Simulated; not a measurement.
## CeP2Pd2: the Hubbard U worked by hand

What arithmetic lies between the response of the shell of CeP2Pd2 and its U?

Calculated with an electronic-structure code; PBE, U by linear response; plane waves, U on orthogonalised atomic orbitals unless named otherwise, collinear spin, no spin–orbit coupling.

In doubt: too few empty bands were carried, so the values of those runs are not to be relied on; a part-filled 4f shell, where there is one, can sit in one of many states, so energies may not be the lowest and differences between runs may mislead.

### Step 1. The starting structure

Symmetry: I4/mmm, No. 139, tetragonal system. Conventional cell: a = 4.136 Å, b = 4.136 Å, c = 10.032 Å, α = 90.00°, β = 90.00°, γ = 90.00°. Nearest to Ce lie 8 P at 3.13 Å and 8 Pd at 3.25 Å. Nearest to P lie 1 P at 2.24 Å and 4 Pd at 2.49 Å and 4 Ce at 3.13 Å. Nearest to Pd lie 4 P at 2.49 Å and 4 Pd at 2.92 Å and 4 Ce at 3.25 Å. Farther neighbours are not listed.

The cell comes from a database of computed structures, and need not be the one that the compound takes in experiment.

Open 4f shells have many stationary orbital fillings and no spin–orbit coupling acts here, so energy differences of a few meV can stem from the filling and not from the order.

### Step 2. The response run

Contents of input.yaml:

```yaml
crystal:
  lattice:
    - [-2.06797807, 2.06797807, 5.01595997]
    - [2.06797807, -2.06797807, 5.01595997]
    - [2.06797807, 2.06797807, -5.01595997]
  atoms:
    - { symbol: Ce, position: [0.0, 0.0, 0.0], spin: 1.1 }
    - { symbol: P, position: [0.38855703, 0.38855703, 0.0] }
    - { symbol: P, position: [0.61144297, 0.61144297, 0.0] }
    - { symbol: Pd, position: [0.75, 0.25, 0.5] }
    - { symbol: Pd, position: [0.25, 0.75, 0.5] }
magnetization:
  spin_polarized: true
kpoints:
  mp_grid: { grid: [10, 10, 10] }
hamiltonian:
  xc: pbe
  hubbard:
    sites: [{ species: Ce, l: f, u_eff: linear-response }]
    projectors: ortho-atomic
    lr: { qmesh: [2, 2, 2] }
scf:
  occupations: { method: fermi_dirac, width: 0.1 }
output:
  eigenvalues: true
```

On the command line:

```sh
> dft run input.yaml --threads 4 --pin off --max-ram 8192MiB --backend cpu --events-out ev --progress --plain --runs-dir out
```

Numbers of over 12 decimals in the logs are rounded to 6 here.

What it wrote:

```text
Engine: dft, aarch64-unknown-linux-gnu
Pseudopotentials: kind: paw
Pseudopotential: Ce, paw, valence charge 12, recommended cutoff 420 eV (normal), Ce.paw
Pseudopotential: P, paw, valence charge 5, recommended cutoff 420 eV (normal), P.paw
Pseudopotential: Pd, paw, valence charge 18, recommended cutoff 420 eV (normal), Pd.paw
Functional definition: PBE
  parameter kappa = 0.804
[...]
k-point 1 ↑: bands = [... 25 lower, 13.7945, 14.1884, 14.6125, 15.1776, 15.1812, 16.3582, 18.5044, 18.6731, ... 3 higher]
  k-point 2 ↑: bands = [... 25 lower, 13.4407, 14.4018, 14.4332, 14.7947, 15.3819, 17.5759, 18.6668, 18.9172, ... 3 higher]
  k-point 143 ↓: bands = [... 25 lower, 14.4539, 14.9706, 16.4784, 17.3037, 18.1586, 18.2298, 18.2298, 18.5814, ... 3 higher]
Occupation matrices written to <dir>
[key lines of the parts left out:]
SCF converged after 2 iterations
Magnetization: 0.9859 μB (29.4929 up, 28.5071 down)
Free energy (F): -22036.729733 eV
Fermi energy:    16.201579 eV
```

Run time: 15 min. Hardware: 4 threads of Arm Neoverse V1, shared host; peak memory 3.3 GiB; 61 min of CPU time.

The cell holds one Ce shell, so at each wavevector the bare response χ₀ and the screened one χ are single numbers (electrons per eV of shift):

| q (fractions) | weight | χ₀ | χ |
| --- | --- | --- | --- |
| 0 0 0 | 0.125 | -1.095 | -0.1552 |
| 0 0 -0.5 | 0.25 | -4.214 | -0.1615 |
| 0 -0.5 0 | 0.5 | -4.208 | -0.1649 |
| -0.5 -0.5 -0.5 | 0.125 | -4.321 | -0.1593 |

### Step 3. U from the wavevectors

In the supercell that the mesh stands for, the matrices χ₀ and χ are diagonal in q. The on-site element of χ₀⁻¹ − χ⁻¹ is then the weighted mean of 1/χ₀(q) − 1/χ(q):

| q | 1/χ₀ | 1/χ | difference (eV) | × weight |
| --- | --- | --- | --- | --- |
| 0 0 0 | -0.913 | -6.443 | 5.530 | 0.691 |
| 0 0 -0.5 | -0.237 | -6.192 | 5.955 | 1.489 |
| 0 -0.5 0 | -0.238 | -6.064 | 5.827 | 2.913 |
| -0.5 -0.5 -0.5 | -0.231 | -6.277 | 6.046 | 0.756 |

The sum is U = 5.85 eV.

### Step 4. What came out

```
U by hand                          : 5.85 eV
the program's plain matrix element : 5.85 eV
the U that it reports              : 5.89 eV
```

In words: The hand sum gives 5.85 eV against the program's plain element of 5.85 eV; it reports 5.89 eV, after a correction for the finite mesh. The point q = 0 alone, where all images are shifted together, would give 5.53 eV. Inverting the averaged responses instead, 1/⟨χ₀⟩ − 1/⟨χ⟩ = 5.91 eV, leaves out how a shift on one site moves its neighbours. U belongs to the state on which the response was measured and to the projectors (ortho-atomic); the state printed in the log is the closing SCF at the computed U. Open 4f shells have many stationary orbital fillings and no spin–orbit coupling acts here, so energy differences of a few meV can stem from the filling and not from the order.

1 further run of the session is left out of this account and of its counts and ranges: runs hit by known faults of a program or its files, repeats, responses too ill-conditioned to give a U, cells squeezed past sense, harmless faults, or fits whose shells could not be counted again from the structure.

[Logs and program files are shortened in this print: banners, set-up blocks, solver, clock and traceback lines can be left out without a mark of their own.]

[Logs are printed without paths, hosts, clocks, repeated set-up lines and the standing remarks that a program may print on its own settings, such as how far it seeks lower states.]

[Hosts, paths, dates, database ids (printed as entryN), source tags and the programs' standing remarks are cut or masked in the printed files.]

[Where a cell is said to come from a database of computed structures, the database is the Materials Project.]
